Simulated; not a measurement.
# Charge state +2 of Si_Cd in CdS (F-43m), part 2 of 2

Wanted: the geometry of Si_Cd at charge +2 in CdS (F-43m), and the states that it brings. We take a cell of 54 host atoms with 1 Cd taken out and 1 Si put in.

Plane-wave PAW DFT, r2SCAN; relaxation and single points of a defect supercell at fixed charge in a uniform background.

So far: Set-up; Relaxing the atoms, r2SCAN.

**3. Single point on the relaxed structure**

Level of this step: plane-wave PAW DFT, r2SCAN; single point of a charged defect supercell on the structure relaxed with r2SCAN; PAW set soft_1.

The relaxed structure is kept and the sampling changed to a 2×2×2 shifted mesh. This run also reports how far each state near the gap is spread.

The sampling is now a 2×2×2 shifted mesh.

qp2.point/input.yaml

```yaml
crystal:
  checkpoint: "../qp2.relax.run"
  host: checkpoint
total_charge: 2
basis:
  ecutwfc: 500
  xc_grid: 2
hamiltonian:
  xc: r2scan
  pseudopotentials: { kind: paw, paw: { folder: soft_1 } }
kpoints:
  mp_grid: { grid: [2, 2, 2], shift: [0.5, 0.5, 0.5] }
scf:
  occupations: { method: fermi_dirac, width: 0.01 }
  max_iter: 60
output:
  forces: true
  eigenvalues: true
  charged_corrections:
    epsilon: 6.49
    static_epsilon: 10.34
    defect_position: [0.666667, 0.333333, 0.666667]
  eigenstates: { localisation: true }
  populations: true
checkpoint:
  read: "../qp2.relax.run"
  write: "../qp2.point.run"
  compress: false
  write_wavefunctions: false
  write_every: 100000
```

Launch:

```
dft run input.yaml --threads 4 --pin off --max-ram 15073MiB --backend cpu --events-out ev --progress --plain --runs-dir out
```

Numbers of over 12 decimals in the logs are rounded to 6 here.

The program printed:

```text
[...]
crystal.checkpoint: the structure is that of <dir>, a `relax` run, at its step 7: its result, under r2scan at a charge of 2 e; 54 atoms read, 0 with a starting moment; crystal.structure_sha256 for this input is
[...]
Crystal: 54 atoms, lattice volume = 1371.338 Å³
Basis set: ecut = 500 eV, 34717 PW (Γ), exchange–correlation on 192×192×192 points (8 copies of the dense FFT grid, shifted against one another)
Bands: 411, of which v1, the nominal top of the filled ones, is band 342 counted from 1 (341 counted from 0)
Symmetry: 1 space group operations
[...]
k-points: 4 of 8 (time reversal used)
[...]
Stability of the state it starts from, as read at its close in the unpolarized treatment: not read negative (Ritz values of 1 − χ₀K, real part plus size of imaginary part, from 0.98 to 2.2, by its mixing steps under no symmetry)
[...]
SCF iter   7: F=-240127.826713 eV  HF=-240127.826713 eV  |F-HF|=2.18e-8  |Δ(HF+E_count)|=  8.73e-10  Δρ=1.82e-6  dr2=3.97e-8  dr2_τ=2.33e-9  ethr=1.46e-11  ⟨swp⟩=14.2  Hψ=9579  notcnv=0
SCF 1 converged in 7 iterations: F = -240127.826713 eV  dr2 = 3.97e-8
[...]
SCF converged after 7 iterations
Free energy (F): -240127.826713 eV
[...]
Internal energy: -240127.826713 eV  (E = F + TS)
E sigma→0 (E₀):  -240127.826713 eV
Fermi energy:    7.073869 eV
[...]
--- Forces (eV/Å), atoms counted from 1 ---
  atom   1  Cd     0.02725298     0.01928549     0.02734706
  atom   2  S     -0.02884586    -0.02498840    -0.02849640
  [... 8 atoms left out ...]
  atom  11  Cd     0.02473870     0.02334152     0.02398606
  [... 10 atoms left out ...]
  atom  22  S     -0.08513113    -0.08436360    -0.08560332
  [... 1 atom left out ...]
  atom  24  S      0.03336502     0.03505328    -0.05792672
  atom  25  Cd     0.01825480     0.02766298     0.02465835
  [... 2 atoms left out ...]
  atom  28  S      0.03349949    -0.05594503     0.03391844
  [... 6 atoms left out ...]
  atom  35  Cd     0.01960136     0.02366075     0.02910156
  [... 4 atoms left out ...]
  atom  40  S     -0.05748619     0.03519887     0.03327404
  [... 2 atoms left out ...]
  atom  43  Cd     0.02443136     0.02379242     0.02473312
  [... 3 atoms left out ...]
  atom  47  Si     0.00505374     0.00126495     0.00591385
  [... 5 atoms left out ...]
  atom  53  Cd     0.02523852     0.02438496     0.02536773
  [... 1 atom left out ...]
  max |Σ_I F_I| component: 2.05e-3 eV/Å
--- Charged-cell corrections in eV (Makov–Payne, q = +2.000 e, ε = 6.490 of the electrons, 10.340 with the ions) ---
[...]
E_corr1          = +1.153618  (monopole, q²α_M/2εL)
  F Makov-Payne    = n/a  (the rows are of the electrons' constant alone; dft place-levels tells what screens the charge)
[...]
--- Band table (eV) ---
[...]
[... further k-points left out ...]
--- Löwdin populations: 54 sites ---
  site symbol       q [e]
     0     Cd     18.6922
     1      S      7.0833
  [... 8 atoms left out ...]
    10     Cd     18.7039
  [... 10 atoms left out ...]
    21      S      6.6970
  [... 1 atom left out ...]
    23      S      6.6977
    24     Cd     18.7047
  [... 2 atoms left out ...]
    27      S      6.6978
  [... 6 atoms left out ...]
    34     Cd     18.7047
  [... 4 atoms left out ...]
    39      S      6.6977
  [... 2 atoms left out ...]
    42     Cd     18.7039
  [... 3 atoms left out ...]
    46     Si      3.2612
  [... 5 atoms left out ...]
    52     Cd     18.7039
  [... 1 atom left out ...]
  spilling = 0.006986 (of n_electrons = 684.000000)
```

Wall time 3.7 min (4 threads of Arm Neoverse V2, shared host); peak memory 11 GiB; 14 min of CPU time.

Reading the cycles: dr2 is the Hartree energy of the density residual (eV), the measure of convergence; HF is the Harris–Foulkes estimate of the energy, which meets the free energy F at convergence.

Under r2SCAN at a 2×2×2 shifted mesh the largest force component on this structure is 0.09 eV/Å.

States next to the filling edge at the first k-point, on the run's own zero (eigenstates.tsv). The participation number counts the atoms that a state is spread over, of 54; bands count from 0.

```tsv
spin	band	energy (eV)	occupation	participation	largest share on	share
both	336	5.653	2.00	29.1	S8	0.05
both	337	5.705	2.00	26.8	S14	0.09
both	338	5.773	2.00	32.5	S14	0.07
both	339	5.774	2.00	32.5	S14	0.07
both	340	6.117	2.00	28.9	S18	0.07
both	341	6.117	2.00	28.9	S8	0.07
both	342	8.024	0.00	48.3	Si47	0.03
both	343	9.033	0.00	37.1	Si47	0.08
both	344	9.349	0.00	30.3	Si47	0.09
both	345	9.366	0.00	25.7	Si47	0.08
both	346	9.367	0.00	25.8	Si47	0.08
```

Under r2SCAN at the first k-point of a 2×2×2 shifted mesh, the highest filled state is spread over 29 of 54 atoms, and the lowest empty one, 1.91 eV above it, is spread over 48 of 54 atoms.

Löwdin populations of the atoms near the centre, and their excess over far atoms of the same element, which can also hold differences between inequivalent host sites (the log counts sites from 0):

```tsv
atom	distance from the centre (Å)	electrons	excess
Si47	0.01	3.261	-
S22	2.17	6.697	-0.389
S28	2.17	6.698	-0.388
S24	2.17	6.698	-0.388
S40	2.18	6.698	-0.388
Cd53	4.15	18.704	0.009
Cd43	4.15	18.704	0.009
Cd11	4.16	18.704	0.009
```

From the caveats of place-levels on the r2SCAN run of this state at a 2×2×2 shifted mesh, each cut to its opening words:

- charge +2: it parts from the run at its places by a charge that spreads by about 2.9 Å along one vector (1.8 Å or more is wide), by its potential at epsilon 6.49, taken [...]
- charge +2: its alignment with the host at atomic sites is doubtful: the mean over the far sites moves by -0.1306 eV from their farther parts to their nearer, more than [...]

**4. Outcome**

```
charge                                                                 : +2
total moment                                                           : none, the run has no spin polarisation
energy gained in the first finished relaxation of this state as set up : 3.32 eV, from the randomly displaced start
largest displacement from the ideal sites                              : 0.39 Å
neighbours of Si47                                                     : S 2.17, S 2.18, S 2.18, S 2.18, Cd 4.15, Cd 4.15, Cd 4.15, Cd 4.18, Cd 4.18, Cd 4.18, Cd 4.18, Cd 4.18, Cd 4.18, Cd 4.19 Å
move of Si47 off its site                                              : 0.01 Å
highest filled state at the first k-point                              : spread over 29 of 54 atoms
lowest empty state at the first k-point                                : 1.91 eV above it, spread over 48 of 54 atoms
```

In words: At charge +2 the cell relaxes by 3.32 eV from its start (a figure that depends in part on that start) in its first finished relaxation; after the last one (r2SCAN) atoms stand up to 0.39 Å from the ideal sites; at the first k-point the highest filled state is spread over 29 of 54 atoms and the lowest empty one lies 1.91 eV above it. place-levels (r2SCAN) holds charge +2 at 0 μB, and puts (+2/+1) at 1.56 eV (with band filling) (no change of the lowest state) above the valence top, with a gap of 1.54 eV. The energy fell by 3.324 eV from the randomly displaced start; against the sites as typed, S22 ends farthest off, by 0.39 Å, once the mean shift is taken out. Against a neutral run at the same places, place-levels reads the difference in charge as wide (2.87 Å where it is widest against the cell, wide from 1.76 Å); the carrier so read can be that of either run. What this leaves open: r2SCAN makes the gap too small and tends to spread out bound carriers; spin–orbit coupling, which can matter with heavy atoms, is left out.

[Logs are printed without paths, hosts, clocks, repeated set-up lines and the standing remarks that a program may print on its own settings, such as how far it seeks lower states.]

[Hosts, paths, dates, database ids (printed as entryN), source tags and the programs' standing remarks are cut or masked in the printed files.]

[A defect's name tells the site on which it was built; relaxed atoms can leave that site.]

[For some hosts the program warned that the k-mesh of the response run may be too coarse for force constants and the static dielectric constant; such warnings are not shown here.]
